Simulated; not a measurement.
**The substitutional impurity Hf_Al in Al2O3 (R-3c) at charge −1**

Aim: the structure, spin and electronic states of Hf_Al in Al2O3 (R-3c) with charge −1. The model is a cell of 80 host atoms with 1 Al taken out and 1 Hf put in.

Main program and level: unnamed code; plane-wave PAW DFT, PBEsol; relaxation and single points of a defect supercell at fixed charge in a uniform background.

## 1. The starting structure

The cell holds 80 atoms: 31 Al, 1 Hf and 48 O. Cell: a = 10.278 Å, b = 10.278 Å, c = 10.278 Å, α = 55.3°, β = 55.3°, γ = 55.3°. It derives from Al2O3 (space group R-3c). Nearest the centre at fractional (0.426, 0.426, 0.426): Hf2 at 0.00 Å, O49 at 1.86 Å, O20 at 1.86 Å, O26 at 1.86 Å, O47 at 1.97 Å, O25 at 1.97 Å, O18 at 1.97 Å, Al1 at 2.66 Å. The cell carries charge −1.

Screening for the image-charge correction: ε∞ = (3.29, 3.29, 3.26), ε0 = (9.66, 9.66, 11.75), from a response run on this crystal (DFPT, PBEsol) at that run's own cell.

The cell's shortest repeat is 9.5 Å.

## 2. Relaxation, PBEsol

Random displacements of about 0.05 Å break the site symmetry at the start, so that the relaxation can reach a distorted minimum if there is one. Forces are taken at one point at (¼, ¼, ¼). The cell holds 1 electron more than the neutral one, with a uniform background that keeps it neutral on the whole.

Input file qm1.relax/input.yaml:

```yaml
crystal:
  lattice:
    - [4.77330533, 2.75586912, 8.67524507]
    - [-4.77330533, 2.75586912, 8.67524507]
    - [0.0, -5.51173823, 8.67524507]
  atoms:
    - { symbol: Al, position: [0.3239766, 0.3239766, 0.3239766] }
    - { symbol: Hf, position: [0.4260234, 0.4260234, 0.4260234] }
    - { symbol: Al, position: [0.0739766, 0.0739766, 0.0739766] }
    - { symbol: Al, position: [0.1760234, 0.1760234, 0.1760234] }
    - { symbol: O, position: [0.22208415, 0.02791585, 0.375] }
    - { symbol: O, position: [0.47208415, 0.125, 0.27791585] }
    - { symbol: O, position: [0.02791585, 0.375, 0.22208415] }
    - { symbol: O, position: [0.375, 0.22208415, 0.02791585] }
    - { symbol: O, position: [0.125, 0.27791585, 0.47208415] }
    - { symbol: O, position: [0.27791585, 0.47208415, 0.125] }
    - { symbol: Al, position: [0.3239766, 0.3239766, 0.8239766] }
    - { symbol: Al, position: [0.4260234, 0.4260234, 0.9260234] }
    - { symbol: Al, position: [0.0739766, 0.0739766, 0.5739766] }
    - { symbol: Al, position: [0.1760234, 0.1760234, 0.6760234] }
    - { symbol: O, position: [0.22208415, 0.02791585, 0.875] }
    - { symbol: O, position: [0.47208415, 0.125, 0.77791585] }
    - { symbol: O, position: [0.02791585, 0.375, 0.72208415] }
    - { symbol: O, position: [0.375, 0.22208415, 0.52791585] }
    - { symbol: O, position: [0.125, 0.27791585, 0.97208415] }
    - { symbol: O, position: [0.27791585, 0.47208415, 0.625] }
    - { symbol: Al, position: [0.3239766, 0.8239766, 0.3239766] }
    - { symbol: Al, position: [0.4260234, 0.9260234, 0.4260234] }
    - { symbol: Al, position: [0.0739766, 0.5739766, 0.0739766] }
    - { symbol: Al, position: [0.1760234, 0.6760234, 0.1760234] }
    - { symbol: O, position: [0.22208415, 0.52791585, 0.375] }
    - { symbol: O, position: [0.47208415, 0.625, 0.27791585] }
    - { symbol: O, position: [0.02791585, 0.875, 0.22208415] }
    - { symbol: O, position: [0.375, 0.72208415, 0.02791585] }
    - { symbol: O, position: [0.125, 0.77791585, 0.47208415] }
    - { symbol: O, position: [0.27791585, 0.97208415, 0.125] }
    - { symbol: Al, position: [0.3239766, 0.8239766, 0.8239766] }
    - { symbol: Al, position: [0.4260234, 0.9260234, 0.9260234] }
    - { symbol: Al, position: [0.0739766, 0.5739766, 0.5739766] }
    - { symbol: Al, position: [0.1760234, 0.6760234, 0.6760234] }
    - { symbol: O, position: [0.22208415, 0.52791585, 0.875] }
    - { symbol: O, position: [0.47208415, 0.625, 0.77791585] }
    - { symbol: O, position: [0.02791585, 0.875, 0.72208415] }
    - { symbol: O, position: [0.375, 0.72208415, 0.52791585] }
    - { symbol: O, position: [0.125, 0.77791585, 0.97208415] }
    - { symbol: O, position: [0.27791585, 0.97208415, 0.625] }
    - { symbol: Al, position: [0.8239766, 0.3239766, 0.3239766] }
    - { symbol: Al, position: [0.9260234, 0.4260234, 0.4260234] }
    - { symbol: Al, position: [0.5739766, 0.0739766, 0.0739766] }
    - { symbol: Al, position: [0.6760234, 0.1760234, 0.1760234] }
    - { symbol: O, position: [0.72208415, 0.02791585, 0.375] }
    - { symbol: O, position: [0.97208415, 0.125, 0.27791585] }
    - { symbol: O, position: [0.52791585, 0.375, 0.22208415] }
    - { symbol: O, position: [0.875, 0.22208415, 0.02791585] }
    - { symbol: O, position: [0.625, 0.27791585, 0.47208415] }
    - { symbol: O, position: [0.77791585, 0.47208415, 0.125] }
    - { symbol: Al, position: [0.8239766, 0.3239766, 0.8239766] }
    - { symbol: Al, position: [0.9260234, 0.4260234, 0.9260234] }
    - { symbol: Al, position: [0.5739766, 0.0739766, 0.5739766] }
    - { symbol: Al, position: [0.6760234, 0.1760234, 0.6760234] }
    - { symbol: O, position: [0.72208415, 0.02791585, 0.875] }
    - { symbol: O, position: [0.97208415, 0.125, 0.77791585] }
    - { symbol: O, position: [0.52791585, 0.375, 0.72208415] }
    - { symbol: O, position: [0.875, 0.22208415, 0.52791585] }
    - { symbol: O, position: [0.625, 0.27791585, 0.97208415] }
    - { symbol: O, position: [0.77791585, 0.47208415, 0.625] }
    - { symbol: Al, position: [0.8239766, 0.8239766, 0.3239766] }
    - { symbol: Al, position: [0.9260234, 0.9260234, 0.4260234] }
    - { symbol: Al, position: [0.5739766, 0.5739766, 0.0739766] }
    - { symbol: Al, position: [0.6760234, 0.6760234, 0.1760234] }
    - { symbol: O, position: [0.72208415, 0.52791585, 0.375] }
    - { symbol: O, position: [0.97208415, 0.625, 0.27791585] }
    - { symbol: O, position: [0.52791585, 0.875, 0.22208415] }
    - { symbol: O, position: [0.875, 0.72208415, 0.02791585] }
    - { symbol: O, position: [0.625, 0.77791585, 0.47208415] }
    - { symbol: O, position: [0.77791585, 0.97208415, 0.125] }
    - { symbol: Al, position: [0.8239766, 0.8239766, 0.8239766] }
    - { symbol: Al, position: [0.9260234, 0.9260234, 0.9260234] }
    - { symbol: Al, position: [0.5739766, 0.5739766, 0.5739766] }
    - { symbol: Al, position: [0.6760234, 0.6760234, 0.6760234] }
    - { symbol: O, position: [0.72208415, 0.52791585, 0.875] }
    - { symbol: O, position: [0.97208415, 0.625, 0.77791585] }
    - { symbol: O, position: [0.52791585, 0.875, 0.72208415] }
    - { symbol: O, position: [0.875, 0.72208415, 0.52791585] }
    - { symbol: O, position: [0.625, 0.77791585, 0.97208415] }
    - { symbol: O, position: [0.77791585, 0.97208415, 0.625] }
  host:
    repeats: [2, 2, 2]
    atoms:
      - { symbol: Al, position: [0.6479532, 0.6479532, 0.6479532] }
      - { symbol: Al, position: [0.8520468, 0.8520468, 0.8520468] }
      # ... 8 more atoms of the perfect host
total_charge: -1
basis:
  ecutwfc: 420
  xc_grid: 2
hamiltonian:
  xc: pbesol
  pseudopotentials: { kind: paw, paw: { folder: soft_1 }, xc_functional: pbe }
kpoints:
  mp_grid: { grid: [1, 1, 1], shift: [0.25, 0.25, 0.25] }
scf:
  occupations: { method: fixed }
  max_iter: 100
output:
  forces: true
  charged_corrections:
    epsilon: [3.29, 3.29, 3.26]
    static_epsilon: [9.66, 9.66, 11.75]
    defect_position: [0.426023, 0.426023, 0.426023]
relax:
  f_tol: 0.02
  max_steps: 80
  random_displacement: { amplitude: 0.05, seed: 2021 }
checkpoint:
  write: "../qm1.relax.run"
  compress: false
  write_wavefunctions: true
  write_every: 100000
```

The run is started by

```bash
$ dft run input.yaml --threads 4 --pin off --max-ram 7536MiB --backend cpu --events-out ev --progress --plain --runs-dir out
```

Numbers of over 12 decimals in the logs are rounded to 6 here.

What it wrote:

```text
[... repeated set-up lines and file paths are left out, and long positions are rounded to six places ...]
Engine: dft, aarch64-unknown-linux-gnu
Pseudopotentials: kind: paw
Pseudopotential: Al, paw, valence charge 3, recommended cutoff 420 eV (normal), soft_1/Al.paw
Pseudopotential: Hf, paw, valence charge 26, recommended cutoff 420 eV (normal), soft_1/Hf.paw
Pseudopotential: O, paw, valence charge 6, recommended cutoff 420 eV (normal), soft_1/O.paw
Functional definition: PBEsol
  exchange = pbesol_x
  correlation = pbesol_c
Crystal: 80 atoms, lattice volume = 684.717 Å³
Basis set: ecut = 420 eV, 13355 PW (Γ), exchange–correlation on 144×144×144 points (8 copies of the dense FFT grid, shifted against one another)
Bands: 284, of which v1, the nominal top of the filled ones, is band 204 counted from 1 (203 counted from 0)
Symmetry: 1 space group operations
k-points: 1
Non-local potential: Al, projectors of the file, l = 0: 2, l = 1: 2, l = 2: 1
Non-local potential: Hf, projectors of the file, l = 0: 3, l = 1: 2, l = 2: 2, l = 3: 3
Non-local potential: O, projectors of the file, l = 0: 2, l = 1: 2, l = 2: 1
PAW form: soft (Blöchl's): semilocal exchange-correlation on the pseudo side does not see the compensation charge
PAW frozen core: Al, regenerated for the run's functional, and the local potential with it (the file was generated under x = pbe(κ = 0.804, μ = 0.219515), c = pbe(β = 0.066725))
PAW frozen core: Hf, regenerated for the run's functional, and the local potential with it (the file was generated under x = pbe(κ = 0.804, μ = 0.219515), c = pbe(β = 0.066725))
PAW frozen core: O, regenerated for the run's functional, and the local potential with it (the file was generated under x = pbe(κ = 0.804, μ = 0.219515), c = pbe(β = 0.066725))
PAW one-centre angular grid: Al, 110 points (default); XC on 64 Gauss nodes
PAW one-centre angular grid: Hf, 590 points (default); XC on 64 Gauss nodes
PAW one-centre angular grid: O, 110 points (default); XC on 64 Gauss nodes
Initial density: superposition of atomic densities (chi_scale 0.1, normalization cell, long waves kept (reshape's long-wave potential 0.73 eV rms))
Initial wavefunctions: pseudopotential atomic-orbital guess
Functional: x = pbesol(κ = 0.804, μ = 0.123457), c = pbesol(β = 0.046)
SCF iter   1: F=—  HF=-58950.230336 eV  |F-HF|=—  |Δ(HF+E_count)|=         —  Δρ=1.48e-1  dr2=4.11e2  ethr=3.10e-3  ⟨swp⟩=5.0  Hψ=921  notcnv=0  defer=78
preconditioner: auto → Resta (q_TF=auto, 2.503 Å⁻¹)  ε∞=3.5  [insulator: Δε(μ)=0.057 eV  Ē_g=17.759 eV  n_scr=174 (ndim 8)  ℏωp=27.9 eV  f_vac=0.000  ε∞_Penn≈3.5]
SCF iter   2: F=—  HF=-58896.512837 eV  |F-HF|=—  |Δ(HF+E_count)|=    5.37e1  Δρ=5.48e-2  dr2=2.81e1  ethr=3.10e-3  ⟨swp⟩=4.0  Hψ=725  notcnv=0  defer=75
SCF iter   3: F=—  HF=-58885.577611 eV  |F-HF|=—  |Δ(HF+E_count)|=    1.09e1  Δρ=3.28e-2  dr2=5.88e0  ethr=3.10e-3  ⟨swp⟩=5.0  Hψ=510  notcnv=0  defer=76
SCF iter   4: F=—  HF=-58884.268658 eV  |F-HF|=—  |Δ(HF+E_count)|=    1.31e0  Δρ=1.89e-2  dr2=1.92e0  ethr=1.44e-3  ⟨swp⟩=2.0  Hψ=499  notcnv=0  defer=77
SCF iter   5: F=—  HF=-58883.982503 eV  |F-HF|=—  |Δ(HF+E_count)|=   2.86e-1  Δρ=1.02e-2  dr2=1.76e0  ethr=4.69e-4  ⟨swp⟩=3.0  Hψ=501  notcnv=0  defer=78
SCF iter   6: F=—  HF=-58883.939138 eV  |F-HF|=—  |Δ(HF+E_count)|=   4.34e-2  Δρ=4.51e-3  dr2=2.44e-1  ethr=4.32e-4  ⟨swp⟩=3.0  Hψ=214  notcnv=0  defer=78
SCF iter   7: F=—  HF=-58883.903921 eV  |F-HF|=—  |Δ(HF+E_count)|=   3.52e-2  Δρ=2.54e-3  dr2=8.71e-2  ethr=5.99e-5  ⟨swp⟩=3.0  Hψ=323  notcnv=0  defer=78
SCF iter   8: F=—  HF=-58883.892613 eV  |F-HF|=—  |Δ(HF+E_count)|=   1.13e-2  Δρ=1.21e-3  dr2=2.14e-2  ethr=2.14e-5  ⟨swp⟩=3.0  Hψ=213  notcnv=0  defer=78
SCF iter   9: F=—  HF=-58883.890089 eV  |F-HF|=—  |Δ(HF+E_count)|=   2.52e-3  Δρ=2.79e-4  dr2=9.90e-4  ethr=5.25e-6  ⟨swp⟩=3.0  Hψ=413  notcnv=0  defer=78
SCF iter  10: F=—  HF=-58883.890445 eV  |F-HF|=—  |Δ(HF+E_count)|=   3.57e-4  Δρ=1.08e-4  dr2=1.23e-4  ethr=2.43e-7  ⟨swp⟩=2.0  Hψ=488  notcnv=0  defer=78
SCF iter  11: F=—  HF=-58883.890430 eV  |F-HF|=—  |Δ(HF+E_count)|=   1.55e-5  Δρ=3.99e-5  dr2=1.73e-5  ethr=3.01e-8  ⟨swp⟩=3.0  Hψ=354  notcnv=0  defer=78
SCF iter  12: F=-58883.890427 eV  HF=-58883.890427 eV  |F-HF|=8.79e-7  |Δ(HF+E_count)|=   2.45e-6  Δρ=1.37e-5  dr2=1.25e-6  ethr=2.45e-9  ⟨swp⟩=4.0  Hψ=848  notcnv=0
SCF 1 converged in 12 iterations: F = -58883.890427 eV  dr2 = 1.25e-6
  greatest PAW one-centre occupation: 0.999 electrons in one spin orbital (limit 2), on the Hf atom at site 1 (counted from 0), in its partial waves of l = 0
relax step   1: F+E_penalty+E_count = -58883.89042653 eV  Δ(F+E_penalty+E_count) = +0.000e0 eV  max|allowed force component| = 4.770e0 eV/Å  Δτ_max = 0.0000 Å  (12 SCF iters, dr2 threshold 1.00e-5 eV, accepted)
[... the SCF cycles and remarks between the steps are left out from here to the last step ...]
relax step   2: F+E_penalty+E_count = -58886.37251768 eV  Δ(F+E_penalty+E_count) = -2.482e0 eV  max|allowed force component| = 1.497e0 eV/Å  Δτ_max = 0.1305 Å  (15 SCF iters, dr2 threshold 1.00e-4 eV, accepted)
relax step   3: F+E_penalty+E_count = -58887.47567855 eV  Δ(F+E_penalty+E_count) = -1.103e0 eV  max|allowed force component| = 5.849e-1 eV/Å  Δτ_max = 0.1532 Å  (8 SCF iters, dr2 threshold 1.00e-4 eV, accepted)
relax step   4: F+E_penalty+E_count = -58887.56370956 eV  Δ(F+E_penalty+E_count) = -8.803e-2 eV  max|allowed force component| = 6.166e-1 eV/Å  Δτ_max = 0.0983 Å  (7 SCF iters, dr2 threshold 3.37e-5 eV, accepted)
relax step   5: F+E_penalty+E_count = -58887.66048168 eV  Δ(F+E_penalty+E_count) = -9.677e-2 eV  max|allowed force component| = 5.096e-1 eV/Å  Δτ_max = 0.1230 Å  (6 SCF iters, dr2 threshold 5.80e-5 eV, accepted)
relax step   6: F+E_penalty+E_count = -58887.77598532 eV  Δ(F+E_penalty+E_count) = -1.155e-1 eV  max|allowed force component| = 5.593e-1 eV/Å  Δτ_max = 0.1952 Å  (6 SCF iters, dr2 threshold 1.00e-4 eV, accepted)
relax step   7: F+E_penalty+E_count = -58887.88495159 eV  Δ(F+E_penalty+E_count) = -1.090e-1 eV  max|allowed force component| = 2.758e-1 eV/Å  Δτ_max = 0.2000 Å  (7 SCF iters, dr2 threshold 1.00e-4 eV, accepted)
relax step   8: F+E_penalty+E_count = -58887.89300208 eV  Δ(F+E_penalty+E_count) = -8.050e-3 eV  max|allowed force component| = 7.257e-1 eV/Å  Δτ_max = 0.1950 Å  (6 SCF iters, dr2 threshold 1.85e-5 eV, accepted)
relax step   9: F+E_penalty+E_count = -58887.95238846 eV  Δ(F+E_penalty+E_count) = -5.939e-2 eV  max|allowed force component| = 2.750e-1 eV/Å  Δτ_max = 0.0626 Å  (6 SCF iters, dr2 threshold 1.00e-4 eV, accepted)
relax step  10: F+E_penalty+E_count = -58887.96544948 eV  Δ(F+E_penalty+E_count) = -1.306e-2 eV  max|allowed force component| = 1.486e-1 eV/Å  Δτ_max = 0.0449 Å  (5 SCF iters, dr2 threshold 1.09e-5 eV, accepted)
relax step  11: F+E_penalty+E_count = -58887.97318757 eV  Δ(F+E_penalty+E_count) = -7.738e-3 eV  max|allowed force component| = 2.904e-2 eV/Å  Δτ_max = 0.0189 Å  (5 SCF iters, dr2 threshold 3.17e-6 eV, accepted)
SCF iter   1: F=—  HF=-58887.973139 eV  |F-HF|=—  |Δ(HF+E_count)|=         —  Δρ=1.68e-4  dr2=2.11e-4  ethr=4.41e-7  ⟨swp⟩=4.0  Hψ=551  notcnv=0  defer=78
SCF iter   2: F=—  HF=-58887.973092 eV  |F-HF|=—  |Δ(HF+E_count)|=   4.67e-5  Δρ=7.44e-5  dr2=3.84e-5  ethr=5.16e-8  ⟨swp⟩=2.0  Hψ=493  notcnv=0  defer=76
SCF iter   3: F=—  HF=-58887.973573 eV  |F-HF|=—  |Δ(HF+E_count)|=   4.81e-4  Δρ=2.91e-5  dr2=4.60e-6  ethr=9.42e-9  ⟨swp⟩=2.0  Hψ=412  notcnv=0  defer=76
SCF iter   4: F=—  HF=-58887.973571 eV  |F-HF|=—  |Δ(HF+E_count)|=   1.47e-6  Δρ=9.10e-6  dr2=5.03e-7  ethr=1.13e-9  ⟨swp⟩=2.0  Hψ=412  notcnv=0  defer=76
SCF iter   5: F=-58887.973571 eV  HF=-58887.973571 eV  |F-HF|=8.47e-8  |Δ(HF+E_count)|=   1.31e-7  Δρ=3.74e-6  dr2=9.22e-8  ethr=2.45e-11  ⟨swp⟩=4.0  Hψ=848  notcnv=0
SCF 12 converged in 5 iterations: F = -58887.973571 eV  dr2 = 9.22e-8
relax step  12: F+E_penalty+E_count = -58887.97357114 eV  Δ(F+E_penalty+E_count) = -3.836e-4 eV  max|allowed force component| = 4.842e-3 eV/Å  Δτ_max = 0.0016 Å  (5 SCF iters, accepted)
NSCF: frozen V_eff on 1 k-points
the band table was solved once a step of the walk had ended and its energy, with any forces and stress, was formed, with the checks that follow a solve (1457 applications of the Hamiltonian). They found nothing against the state; [...]
SCF converged after 5 iterations
Free energy (F): -58887.973571 eV
Harris-Foulkes:  -58887.973571 eV  (|F-HF|=8.47e-8)
Internal energy: -58887.973571 eV  (E = F + TS)
E sigma→0 (E₀):  -58887.973571 eV
Fermi energy:    12.616831 eV
--- Per-component energies (eV) ---
  E_band       = 417.797700
  E_kinetic    = 9516.091100
  E_local      = -25208.292080  (includes V_loc(G=0)·N_el)
  E_nonlocal   = 2898.098061
  E_hartree    = 10585.815862
  E_xc         = -4922.802496
  E_vxc        = -5659.718132  (∫ρ·V_xc dr)
  E_paw        = -29309.069066  (= ΣΔE_a)
  E_vpaw       = -2300.042124  (= ΣTr[D̂ρ^β])
  E_aug_tail   = 0.038275  (compensation charges beyond the density's cutoff)
  E_ewald      = -22451.391414
  E_core_change = 3.538187  (= ΣΔE_core)
  E_smearing   = -0.000000  (= −TS)
  E_closure    = -0.000000  (closes the sum)
  E_deformation_potential = -19.028216  (in the stress; not in F)
  Σ components = -58887.973571   (vs F -58887.973571, Δ=0.00e0)
--- Forces (eV/Å), atoms counted from 1 ---
  atom   1  Al    -0.00005881     0.00010302     0.00095189
  atom   2  Hf    -0.00129891    -0.00094241    -0.00240443
  [... 15 atoms left out ...]
  atom  18  O      0.00236858     0.00085016    -0.00257597
  [... 1 atom left out ...]
  atom  20  O     -0.00484229    -0.00174877     0.00119374
  [... 4 atoms left out ...]
  atom  25  O     -0.00002369    -0.00132931    -0.00307962
  atom  26  O      0.00052157     0.00453515    -0.00017124
  [... 20 atoms left out ...]
  atom  47  O     -0.00221162     0.00171208    -0.00225555
  [... 1 atom left out ...]
  atom  49  O      0.00357749    -0.00343430    -0.00031848
  [... 3 atoms left out ...]
  atom  53  Al    -0.00122310    -0.00123653     0.00001914
  [... 9 atoms left out ...]
  atom  63  Al     0.00106201    -0.00029114    -0.00051385
  [... 17 atoms left out ...]
  max |Σ_I F_I| component: 6.56e-5 eV/Å
--- Charged-cell corrections in eV (Makov–Payne, q = -1.000 e, ε = [9.660, 9.660, 11.750]) ---
  F (periodic)     = -58887.973571  (uncorrected; the corrections below are reported, never added to it)
  E_corr1          = +0.228800  (monopole, q²α_M/2ε̄L, of the cell on which ε is isotropic)
  F Makov-Payne    = -58887.744771  (F + E_corr1; no measured alignment; for a localised charge, not one spread in a band: unchecked)
  no potential alignment in this run, which stands beside a crystal: run the host's input off dft write-host-input, and read the two finished runs by dft place-levels (neither reads a slab, a wire or a sheet, whose cell leaves a vacuum)
--- Band table (eV) ---
  k-point 0: bands = ["-50.5641", "-19.8071", "-19.8070", "-19.1604", [... 276 left out ...] "20.9027", "20.9137", "20.9740", "21.0527"]
--- Relaxed structure (12 steps of the walk, 12 accepted, 0 SCFs on fresh bases) ---
  F+E_penalty+E_count = -58887.97357114 eV   max|allowed force component| = 4.842e-3 eV/Å
  atoms:
    - { symbol: Al, position: [0.326216, 0.324905, 0.326393] }
    - { symbol: Hf, position: [0.436632, 0.435308, 0.436794] }
    [... 15 atoms left out ...]
    - { symbol: O, position: [0.379004, 0.211101, 0.532595] }
    [... 1 atom left out ...]
    - { symbol: O, position: [0.249085, 0.467542, 0.654480] }
    [... 4 atoms left out ...]
    - { symbol: O, position: [0.212409, 0.531112, 0.379186] }
    - { symbol: O, position: [0.468864, 0.652998, 0.249260] }
    [... 20 atoms left out ...]
    - { symbol: O, position: [0.532422, 0.377689, 0.212589] }
    [... 1 atom left out ...]
    - { symbol: O, position: [0.654318, 0.247772, 0.469031] }
    [... 3 atoms left out ...]
    - { symbol: Al, position: [0.579565, 0.060706, 0.575515] }
    [... 9 atoms left out ...]
    - { symbol: Al, position: [0.575342, 0.578254, 0.062196] }
    [... 17 atoms left out ...]
```

The job ended after 93 s (4 threads of Arm Neoverse V2, shared host; peak memory 1.5 GiB; 5.7 min of CPU time).

Step by step:

| step | energy less that of the first step (eV) | largest force component (eV/Å) |
| --- | --- | --- |
| 1 | 0.0000 | 4.7701 |
| 2 | -2.4821 | 1.4973 |
| 3 | -3.5853 | 0.5849 |
| 4 | -3.6733 | 0.6166 |
| 5 | -3.7701 | 0.5096 |
| 6 | -3.8856 | 0.5593 |
| 7 | -3.9945 | 0.2758 |
| 8 | -4.0026 | 0.7257 |
| 9 | -4.0620 | 0.2750 |
| 10 | -4.0750 | 0.1486 |
| 11 | -4.0828 | 0.0290 |
| 12 | -4.0831 | 0.0048 |

The atoms that moved most (Å, from the sites as typed, ahead of the random displacement, the mean shift of all atoms taken out):

| atom | dx | dy | dz | length |
| --- | --- | --- | --- | --- |
| Al73 | 0.000 | 0.000 | -0.870 | 0.870 |
| O49 | 0.278 | 0.019 | -0.031 | 0.280 |
| O26 | -0.155 | 0.231 | -0.031 | 0.280 |
| O20 | -0.122 | -0.250 | -0.031 | 0.280 |
| Hf2 | 0.000 | 0.000 | 0.269 | 0.269 |
| Al74 | 0.000 | 0.000 | -0.199 | 0.199 |
| O38 | -0.159 | -0.022 | 0.046 | 0.167 |
| O57 | 0.098 | -0.127 | 0.046 | 0.167 |

The largest force component ends at 0.0048 eV/Å, within the tolerance of 0.02 eV/Å. The energy fell by 4.08 eV, counted from the randomly displaced start.

Neighbours of Hf2 at the end:

| atom | distance (Å) |
| --- | --- |
| O49 | 2.011 |
| O26 | 2.011 |
| O20 | 2.011 |
| O47 | 2.222 |
| O18 | 2.222 |
| O25 | 2.222 |
| Al73 | 2.711 |
| Al1 | 2.873 |

(Part 1 of 2 ends here.)

[Logs are printed without paths, hosts, clocks, repeated set-up lines and the standing remarks that a program may print on its own settings, such as how far it seeks lower states.]

[Hosts, paths, dates, database ids (printed as entryN), source tags and the programs' standing remarks are cut or masked in the printed files.]

[A defect's name tells the site on which it was built; relaxed atoms can leave that site.]

[For some hosts the program warned that the k-mesh of the response run may be too coarse for force constants and the static dielectric constant; such warnings are not shown here.]
